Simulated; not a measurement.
**Phonon-limited resistivity of LuH2 (Fm-3m)**

Question: is the lattice of LuH2 (Fm-3m) stable, and if so, what are its coupling constant and resistivity?

Method: DFT PBEsol, scalar-relativistic, plane waves, PAW.

**What experiment says.**

For LuH2 (cold-pressed pellets from as-received and ground powders, nearly identical values), “Percolation-induced resistivity drop in cold-pressed LuH2” (2023, arxiv:2304.00558) gives, by specific heat: Sommerfeld coefficient γ (electronic specific-heat coefficient from C/T vs T^2 below 7 K) 2.1 mJ/(mol K²).

Report form: the programs' logs are mostly left out.

### Step 1. The starting structure

The structure is cubic, space group Fm-3m (No. 225). Conventional cell: a = 5.033 Å, b = 5.033 Å, c = 5.033 Å, α = 90.00°, β = 90.00°, γ = 90.00°. Nearest to Lu lie 8 H at 2.18 Å. Nearest to H lie 4 Lu at 2.18 Å. Farther neighbours are not listed.

### Step 2. Relaxation

Lattice constant and positions set the bands and the force constants, so the cell is relaxed first.

File input.yaml:

```yaml
crystal:
  lattice:
    - [0.0, 2.5165, 2.5165]
    - [2.5165, 0.0, 2.5165]
    - [2.5165, 2.5165, 0.0]
  atoms:
    - { symbol: Lu, position: [0.0, 0.0, 0.0] }
    - { symbol: H, position: [0.25, 0.25, 0.25] }
    - { symbol: H, position: [0.75, 0.75, 0.75] }
kpoints:
  mp_grid: { grid: [10, 10, 10] }
hamiltonian:
  xc: pbesol
scf:
  occupations: { method: gaussian, width: 0.1 }
output:
  forces: true
  stress: true
  eigenvalues: true
  write_density: true
  write_potential: true
  elf: true
  volumetric_format: npy
relax:
  adjacent_minimum: "off"
  f_tol: 0.005
  max_steps: 80
  cell: { stress_tol: 0.05 }
```

Started as:

```sh
$ dft run input.yaml --threads 4 --pin off --max-ram 10240MiB --backend cpu --events-out ev --progress --plain --runs-dir out
```

The job ended after 5.3 s (4 threads of Arm Neoverse N1, shared host; peak memory 0.34 GiB).

Step by step:

```
step  energy less that of the first step (eV)  largest force component (eV/Å)  pressure (GPa)  volume (Å³)
   1                                   0.0000                          0.0000           -4.06        31.87
   2                                   0.0562                          0.0000           10.41        27.87
   3                                  -0.0193                          0.0000           -0.53        30.64
   4                                  -0.0197                          0.0000           -0.01        30.48
  5*                                  -0.0185                          0.0000           -0.03        30.48
```

Relaxation steps marked * repeat the geometry before them on a plane-wave basis chosen anew for their cell, so energy and pressure can jump there. Relaxation step 2 was tried and not accepted.

The run keeps the 48 symmetry operations that it works with, so distortions that break them were not tested.

| conventional cell, symmetrised | before | after | change |
| --- | --- | --- | --- |
| a (Å) | 5.033 | 4.958 | -1.5 % |
| b (Å) | 5.033 | 4.958 | -1.5 % |
| c (Å) | 5.033 | 4.958 | -1.5 % |
| volume (Å³/atom) | 10.62 | 10.16 | -4.4 % |

Final coordinates:

```xyz
3
Lattice="0.0000 2.4792 2.4792 2.4792 0.0000 2.4792 2.4792 2.4792 0.0000" Properties=species:S:1:pos:R:3 pbc="T T T"
Lu    0.0000    0.0000    0.0000
H     1.2396    1.2396    1.2396
H     3.7188    3.7188    3.7188
```

Numbers from this step:

| Item | Value |
| --- | --- |
| pressure | -0.02956 GPa |
| volume per atom | 10.16 Å³ |
| metallic on mesh | yes |
| gap on the k-mesh | 0 eV |

Electrostatic potential energy in the ac plane of a cell with a along [110], b along [-110] and c along [001] of the cube at fractional y = 0.000, with atoms of Lu and H within 0.2 Å of it. With pseudopotentials it is smooth inside the atoms' cores, unlike the true potential.

Values in eV, 8 rows by 16 columns, each cell a mean:
```
-57 -31   2  12  13   8 -16 -50 -57 -31   2  12  13   8 -16 -50
 -3   5  11  -3 -14  10   8  -1  -3   5  11  -3 -14  10   8  -1
 15  15  15   4  -2  13  15  15  15  15  15   4  -2  13  15  15
 17  17  16  14  14  15  16  17  17  17  16  14  14  15  16  17
 17  17  16  14  14  15  16  17  17  17  16  14  14  15  16  17
 13  14  14  -3 -14  12  14  13  13  14  14  -3 -14  12  14  13
-16  -3   9   4  -2  10   3 -12 -16  -3   9   4  -2  10   3 -12
-65 -39  -1  12  13   7 -23 -59 -65 -39  -1  12  13   7 -23 -59
```
Columns run along a (7.0 Å; values clipped at the 3rd and 97th percentile), rows up along c (5.0 Å), edges of the conventional cell, whose origin can differ from the input's. Atoms in or near the plane, at fractional coordinates: Lu at (0.00, 0.00), Lu at (0.50, 0.00), H at (0.25, 0.25), H at (0.75, 0.25), H at (0.25, 0.75), H at (0.75, 0.75).

ELF in the ac plane of a cell with a along [110], b along [-110] and c along [001] of the cube at fractional y = 0.000, with atoms of Lu and H within 0.2 Å of it. It is the smooth field of the valence electrons, not physical close to the nuclei.

Ten even steps from '_' (0.11) to '@' (1.00), each cell a mean:
```
%%%%==__..::__::##%%%%%%==__..::__::##%%
##**::..**##==..==####**::..**##==..==##
--..__++@@@@%%::__::--..__++@@@@%%::__::
____::%%@@@@@@++________::%%@@@@@@++____
....--##@@@@%%++........--##@@@@%%++....
::::::--++++==::::::::::::--++++==::::::
----::..........::------::..........::--
--::::::::::::::::----::::::::::::::::--
::::::++##%%**==::::::::::++##%%**==::::
____--##@@@@@@++..______--##@@@@@@++..__
____..##@@@@@@==________..##@@@@@@==____
++--..--%%@@**..::==++--..--%%@@**..::==
%%##--..--++....++%%%%##--..--++....++%%
%%%%++________::##%%%%%%++________::##%%
```
Columns run along a (7.0 Å), rows up along c (5.0 Å), edges of the conventional cell, whose origin can differ from the input's. Atoms in or near the plane, at fractional coordinates: Lu at (0.00, 0.00), Lu at (0.50, 0.00), H at (0.25, 0.25), H at (0.75, 0.25), H at (0.25, 0.75), H at (0.75, 0.75).

Valence density in the ac plane of a cell with a along [110], b along [-110] and c along [001] of the cube at fractional y = 0.000, with atoms of Lu and H within 0.2 Å of it. It is the smooth field of the valence electrons, not physical close to the nuclei.

Ten steps, logarithmic in the rise over the least value, from '_' (0 e/Å³) to '@' (38 e/Å³), each cell a mean:
```
@@##--..______::++%%@@##--..______::++%%
**==::__....__..--++**==::__....__..--++
::..__..::::..__..::::..__..::::..__..::
______..::--..____________..::--..______
________......______________......______
________________________________________
________________________________________
________________________________________
________....________________....________
______..::::..____________..::::..______
..____..::--..______..____..::--..______
==::............::--==::............::--
##**::________..==####**::________..==##
@@##==..______::**@@@@##==..______::**@@
```
Columns run along a (7.0 Å), rows up along c (5.0 Å), edges of the conventional cell, whose origin can differ from the input's. Atoms in or near the plane, at fractional coordinates: Lu at (0.00, 0.00), Lu at (0.50, 0.00), H at (0.25, 0.25), H at (0.75, 0.25), H at (0.25, 0.75), H at (0.75, 0.75).

The largest force is now zero by symmetry and the largest stress component 0.030 GPa, small enough for phonons.

### Step 3. Phonons by linear response: q 2×2×2, k 6×6×6

Before any scattering is computed, the phonons show whether the structure is a minimum.

File input.yaml:

```yaml
crystal:
  lattice:
    - [0.0, 2.479226057, 2.479226057]
    - [2.479226057, 0.0, 2.479226057]
    - [2.479226057, 2.479226057, 0.0]
  atoms:
    - { symbol: Lu, position: [0.0, 0.0, 0.0] }
    - { symbol: H, position: [0.25, 0.25, 0.25] }
    - { symbol: H, position: [0.75, 0.75, 0.75] }
kpoints:
  mp_grid: { grid: [6, 6, 6] }
hamiltonian:
  xc: pbesol
scf:
  occupations: { method: methfessel_paxton, width: 0.2 }
output:
  eigenvalues: true
phonons:
  method: dfpt
  qmesh: [2, 2, 2]
  temperatures: { t_max: 1000, t_step: 50 }
  qpath:
    path:
      - [[0.0, 0.0, 0.0], [0.5, 0.0, 0.5], [0.625, 0.25, 0.625]]
      - [[0.375, 0.375, 0.75], [0.0, 0.0, 0.0], [0.5, 0.5, 0.5], [0.5, 0.25, 0.75], [0.5, 0.0, 0.5]]
    npoints: 10
```

The job ended after 12 s (4 threads; peak memory 0.49 GiB).

This step gave:

```yaml
zero_point_energy: 0.4272 eV/cell
share_of_imaginary_modes_in_the_plain_interpolation_between_solved_wavevectors: 0
highest_frequency_solved_or_plainly_interpolated: 1212 cm⁻¹
debye_temperature_second_moment: 1665 K
```

Solved on the 2×2×2 mesh alone; all other wavevectors are interpolated. Phonon branches along the path, in cm⁻¹:

| point | branch 1 | branch 2 | branch 3 | branch 4 | branch 5 | branch 6 | branch 7 | branch 8 | branch 9 |
| --- | --- | --- | --- | --- | --- | --- | --- | --- | --- |
| Γ | 0 | 0 | 0 | 983 | 983 | 983 | 1212 | 1212 | 1212 |
| halfway | 85 | 85 | 118 | 1026 | 1026 | 1080 | 1122 | 1161 | 1161 |
| X | 118 | 118 | 161 | 1037 | 1082 | 1082 | 1119 | 1119 | 1182 |
| halfway | 116 | 119 | 157 | 1038 | 1079 | 1081 | 1117 | 1118 | 1176 |
| U | 112 | 123 | 145 | 1041 | 1075 | 1081 | 1112 | 1116 | 1162 |
| jump to K | 112 | 123 | 145 | 1041 | 1075 | 1081 | 1112 | 1116 | 1162 |
| halfway | 78 | 88 | 114 | 1020 | 1048 | 1054 | 1131 | 1140 | 1161 |
| Γ | 0 | 0 | 0 | 983 | 983 | 983 | 1212 | 1212 | 1212 |
| halfway | 66 | 66 | 104 | 1019 | 1019 | 1026 | 1162 | 1162 | 1168 |
| L | 87 | 87 | 130 | 1021 | 1021 | 1044 | 1140 | 1140 | 1145 |
| halfway | 101 | 115 | 132 | 1045 | 1050 | 1066 | 1118 | 1134 | 1137 |
| W | 111 | 136 | 136 | 1050 | 1056 | 1095 | 1095 | 1142 | 1148 |
| halfway | 115 | 122 | 153 | 1040 | 1072 | 1084 | 1110 | 1125 | 1170 |
| X | 118 | 118 | 161 | 1037 | 1082 | 1082 | 1119 | 1119 | 1182 |

Lowest modes at the softest wavevector of the mesh. The modes at q = (0.500, 0.000, 0.000) (shares of kinetic energy by element, %):

| mode | frequency (cm⁻¹) | Lu % | H % |
| --- | --- | --- | --- |
| 1 | 87.0 | 100 | 0 |
| 2 | 87.0 | 100 | 0 |
| 3 | 129.5 | 100 | 0 |
| 4 | 1021.1 | 0 | 100 |
| 5 | 1021.1 | 0 | 100 |
| 6 | 1044.2 | 0 | 100 |

Displacements in mode 1 (87.0 cm⁻¹), the largest set to 1, in the home cell:
```
Lu1  0.39  1.00 -0.61
H2   0.24  0.61 -0.37
H3  -0.24 -0.61  0.37
```

Displacements in mode 6 (1044.2 cm⁻¹), the largest set to 1, in the home cell:
```
Lu1  0.00  0.00  0.00
H2   1.00 -1.00 -1.00
H3  -1.00  1.00  1.00
```

Among the solved wavevectors the lowest mode, translations apart, is 87 cm⁻¹, so these are real on this k mesh.

### Step 4. Resistivity: q 2×2×2, k 6×6×6, scattering 8×8×8

A first run on coarse meshes.

Changes to input.yaml since step 3:

```diff
@@ -26 +26,6 @@
     npoints: 10
+  electrical_resistivity:
+    mesh: [8, 8, 8]
+    temperatures: [20.0, 50.0, 77.0, 100.0, 150.0, 200.0, 300.0, 400.0, 600.0, 800.0]
+  superconductivity: { mesh: [8, 8, 8], eliashberg_equations: false }
+  electron_occupations: "off"
```

Wall time 20 s (4 threads); peak memory 0.5 GiB.

This step gave:

* resistivity at 300 K: 11.18 μΩ cm
* coupling constant λ: 0.2546
* density of states at the Fermi level: 0.2908 states/eV a spin and cell
* log mean phonon energy ħω_log: 25.91 meV
* transport coupling constant λ_tr: 0.3247, 0.3247, 0.3247 (xx, yy, zz)
* Drude plasma energy: 5.059, 5.059, 5.059 eV (xx, yy, zz)
* resistivity times mean free path: 13.88, 13.88, 13.88 × 10⁻¹⁶ Ω m² (xx, yy, zz)
* second-moment phonon energy ħω₂: 71.33 meV

The Eliashberg function α²F has structure finer than the step of the table below, so its rows give means over 5 meV, whole bins alone (the curve runs from 0.587 to 150 meV). Peaks (meV: height): α²F 15.9: 0.387, 132.1: 0.250, 139.2: 0.493, 141.5: 0.448; α²F tr 15.9: 0.531, 130.9: 0.344, 139.2: 0.602, 141.5: 0.657.

Eliashberg function α²F against phonon energy; means over each step:

```csv
phonon energy (meV),α²F,α²F tr
5,0.00110,2.2e-4
10,0.0368,0.0437
15,0.213,0.279
20,0.0248,0.0410
25,0,0
30,0,0
35,0,0
40,0,0
45,0,0
50,0,0
55,0,0
60,0,0
65,0,0
70,0,0
75,0,0
80,0,0
85,0,0
90,0,0
95,0,0
100,0,0
105,0,0
110,0,0
115,0,0
120,1.1e-4,1.9e-5
125,0.0230,0.0224
130,0.190,0.261
135,0.140,0.182
140,0.385,0.500
145,0.153,0.146
```

Some states were left unconverged by the eigensolver. By its own test the run is not converged in the mesh. λ = 0.255 and 11.2 μΩ cm at 300 K. By the run's own test λ moves by 10 % between its two finest scattering meshes.

### Step 5. Electron–phonon run: q 2×2×2, k 8×8×8, scattering 12×12×12

The next rung changes the k mesh of the density and its response; the scattering mesh, which samples the Fermi surface.

Changes to input.yaml since step 4:

```diff
@@ -10,3 +10,3 @@
 kpoints:
-  mp_grid: { grid: [6, 6, 6] }
+  mp_grid: { grid: [8, 8, 8] }
 hamiltonian:
@@ -27,5 +27,4 @@
   electrical_resistivity:
-    mesh: [8, 8, 8]
+    mesh: [12, 12, 12]
     temperatures: [20.0, 50.0, 77.0, 100.0, 150.0, 200.0, 300.0, 400.0, 600.0, 800.0]
-  superconductivity: { mesh: [8, 8, 8], eliashberg_equations: false }
-  electron_occupations: "off"
+  superconductivity: { mesh: [12, 12, 12] }
```

The job ended after 39 s (4 threads; peak memory 0.56 GiB; 2.3 min of CPU time).

This step gave:

```yaml
zero_point_energy: 0.4246 eV/cell
highest_frequency_solved_or_plainly_interpolated: 1183 cm⁻¹
debye_temperature_second_moment: 1656 K
resistivity_at_300_k: 11.36 μΩ cm
coupling_constant_lambda: 0.258
density_of_states_at_the_fermi_level: 0.2893 states/eV a spin and cell
log_mean_phonon_energy_omega_log: 24.98 meV
transport_coupling_constant_lambda_tr: 0.3336, 0.3336, 0.3336 (xx, yy, zz)
drude_plasma_energy: 5.111, 5.111, 5.111 eV (xx, yy, zz)
resistivity_times_mean_free_path: 13.76, 13.76, 13.76 × 10⁻¹⁶ Ω m² (xx, yy, zz)
second_moment_phonon_energy_omega: 70.34 meV
```

Some states were left unconverged by the eigensolver. By its own test the run is not converged in the mesh. λ = 0.258 and 11.4 μΩ cm at 300 K, against 0.255 and 11.2 in the run with q 2×2×2, k 6×6×6, scattering 8×8×8 (+1.3 % and +1.6 %).

### Step 6. Coupling and resistivity: mass of H set to 0.958 u

In the harmonic theory a mass change moves the frequencies and leaves λ of an element unchanged.

Changes to input.yaml since step 5:

```diff
@@ -10,3 +10,3 @@
 kpoints:
-  mp_grid: { grid: [8, 8, 8] }
+  mp_grid: { grid: [6, 6, 6] }
 hamiltonian:
@@ -27,4 +27,6 @@
   electrical_resistivity:
-    mesh: [12, 12, 12]
+    mesh: [8, 8, 8]
     temperatures: [20.0, 50.0, 77.0, 100.0, 150.0, 200.0, 300.0, 400.0, 600.0, 800.0]
-  superconductivity: { mesh: [12, 12, 12] }
+  superconductivity: { mesh: [8, 8, 8], eliashberg_equations: false }
+  electron_occupations: "off"
+  masses: [{ species: H, mass: 0.958 }]
```

Elapsed: 20 s, on 4 threads; peak memory 0.49 GiB.

Numbers from this step:

* zero point energy: 0.4377 eV/cell
* highest frequency, solved or plainly interpolated: 1244 cm⁻¹
* Debye temperature (second moment): 1708 K
* resistivity at 300 K: 11.14 μΩ cm
* coupling constant λ: 0.2546
* density of states at the Fermi level: 0.2908 states/eV a spin and cell
* log mean phonon energy ħω_log: 26.08 meV
* transport coupling constant λ_tr: 0.3247, 0.3247, 0.3247 (xx, yy, zz)
* Drude plasma energy: 5.059, 5.059, 5.059 eV (xx, yy, zz)
* resistivity times mean free path: 13.88, 13.88, 13.88 × 10⁻¹⁶ Ω m² (xx, yy, zz)
* second-moment phonon energy ħω₂: 73.10 meV

Resistivity, by row:

| T (K) | ρ_xx (μΩ cm) | ρ_yy | ρ_zz | ρ by Ziman's lowest order, mean | ρ by relaxation times, mean | within 2 % of the coarser mesh |
| --- | --- | --- | --- | --- | --- | --- |
| 20 | 0.006154 | 0.006154 | 0.006154 | 0.01487 | 0.007627 | no |
| 50 | 0.5398 | 0.5398 | 0.5398 | 0.7718 | 0.5067 | no |
| 77 | 1.709 | 1.709 | 1.709 | 1.957 | 1.463 | no |
| 100 | 2.766 | 2.766 | 2.766 | 2.987 | 2.313 | no |
| 150 | 4.905 | 4.905 | 4.905 | 5.135 | 4.054 | no |
| 200 | 6.936 | 6.936 | 6.936 | 7.232 | 5.722 | no |
| 300 | 11.14 | 11.14 | 11.14 | 11.66 | 9.204 | no |
| 400 | 15.76 | 15.76 | 15.76 | 16.55 | 13.07 | no |
| 600 | 25.74 | 25.74 | 25.74 | 27.1 | 21.5 | yes |
| 800 | 35.99 | 35.99 | 35.99 | 37.88 | 30.18 | yes |

Some states were left unconverged by the eigensolver. By its own test the run is not converged in the mesh. λ = 0.255 and 11.1 μΩ cm at 300 K, against 0.255 and 11.2 in the run with q 2×2×2, k 6×6×6, scattering 8×8×8 (+0.0 % and -0.4 %). By the run's own test λ moves by 10 % between its two finest scattering meshes.

### Step 7. Coupling and resistivity: q 3×3×3, k 9×9×9, scattering 16×16×16

The next rung changes the q mesh, which sets the reach of the force constants and couplings; the k mesh of the density and its response; the scattering mesh, which samples the Fermi surface; the phonon self-energy between the q points, now taken in.

input.yaml, the sections that differ from step 6:

```yaml
kpoints:
  mp_grid: { grid: [9, 9, 9] }
phonons:
  method: dfpt
  qmesh: [3, 3, 3]
  temperatures: { t_max: 1000, t_step: 50 }
  qpath:
    path:
      - [[0.0, 0.0, 0.0], [0.5, 0.0, 0.5], [0.625, 0.25, 0.625]]
      - [[0.375, 0.375, 0.75], [0.0, 0.0, 0.0], [0.5, 0.5, 0.5], [0.5, 0.25, 0.75], [0.5, 0.0, 0.5]]
    npoints: 10
  electrical_resistivity:
    mesh: [16, 16, 16]
    temperatures: [20.0, 50.0, 77.0, 100.0, 150.0, 200.0, 300.0, 400.0, 600.0, 800.0]
  superconductivity: { mesh: [16, 16, 16] }
# crystal, hamiltonian, scf, output: as in step 6
```

Run time: 4.3 min. Hardware: 4 threads; peak memory 2.9 GiB.

Numbers from this step:

* zero point energy: 0.4276 eV/cell
* highest frequency, solved or plainly interpolated: 1205 cm⁻¹
* Debye temperature (second moment): 1669 K
* resistivity at 300 K: 11.77 μΩ cm
* coupling constant λ: 0.2697
* density of states at the Fermi level: 0.2881 states/eV a spin and cell
* log mean phonon energy ħω_log: 24.78 meV
* transport coupling constant λ_tr: 0.3475, 0.3475, 0.3475 (xx, yy, zz)
* Drude plasma energy: 5.122, 5.122, 5.122 eV (xx, yy, zz)
* resistivity times mean free path: 13.76, 13.76, 13.76 × 10⁻¹⁶ Ω m² (xx, yy, zz)
* second-moment phonon energy ħω₂: 70.26 meV

Solved on the 3×3×3 mesh alone; all other wavevectors are interpolated. Phonon branches along the path, in cm⁻¹:

| point | branch 1 | branch 2 | branch 3 | branch 4 | branch 5 | branch 6 | branch 7 | branch 8 | branch 9 |
| --- | --- | --- | --- | --- | --- | --- | --- | --- | --- |
| Γ | 0 | 0 | 0 | 994 | 994 | 994 | 1197 | 1197 | 1197 |
| halfway | 88 | 88 | 106 | 1016 | 1016 | 1082 | 1112 | 1179 | 1179 |
| X | 112 | 112 | 155 | 1021 | 1077 | 1077 | 1118 | 1118 | 1170 |
| halfway | 109 | 113 | 153 | 1020 | 1074 | 1083 | 1108 | 1110 | 1183 |
| U | 101 | 116 | 147 | 1025 | 1063 | 1091 | 1098 | 1104 | 1194 |
| jump to K | 101 | 116 | 147 | 1025 | 1063 | 1091 | 1098 | 1104 | 1194 |
| halfway | 64 | 98 | 112 | 1017 | 1019 | 1096 | 1122 | 1159 | 1171 |
| Γ | 0 | 0 | 0 | 994 | 994 | 994 | 1197 | 1197 | 1197 |
| halfway | 63 | 63 | 107 | 1009 | 1009 | 1067 | 1149 | 1174 | 1174 |
| L | 87 | 87 | 139 | 1033 | 1033 | 1075 | 1142 | 1142 | 1153 |
| halfway | 88 | 116 | 137 | 1046 | 1047 | 1055 | 1122 | 1127 | 1178 |
| W | 82 | 139 | 139 | 1019 | 1076 | 1084 | 1094 | 1094 | 1205 |
| halfway | 98 | 122 | 151 | 1020 | 1077 | 1082 | 1097 | 1110 | 1191 |
| X | 112 | 112 | 155 | 1021 | 1077 | 1077 | 1118 | 1118 | 1170 |

Some states were left unconverged by the eigensolver. By its own test the run is not converged in the mesh. λ = 0.270 and 11.8 μΩ cm at 300 K, against 0.258 and 11.4 in the run with q 2×2×2, k 8×8×8, scattering 12×12×12 (+4.5 % and +3.6 %). N(E_F) moves by -0.4 % and the coupling-weighted phonon energy by -0.1 %; λ goes as N/ω², which would give -0.2 % if the matrix elements stayed.

(Part 1 of 2 ends here.)

[Logs are printed without paths, hosts, clocks, repeated set-up lines and the standing remarks that a program may print on its own settings, such as how far it seeks lower states.]

[Hosts, paths, dates, database ids (printed as entryN), source tags and the programs' standing remarks are cut or masked in the printed files.]
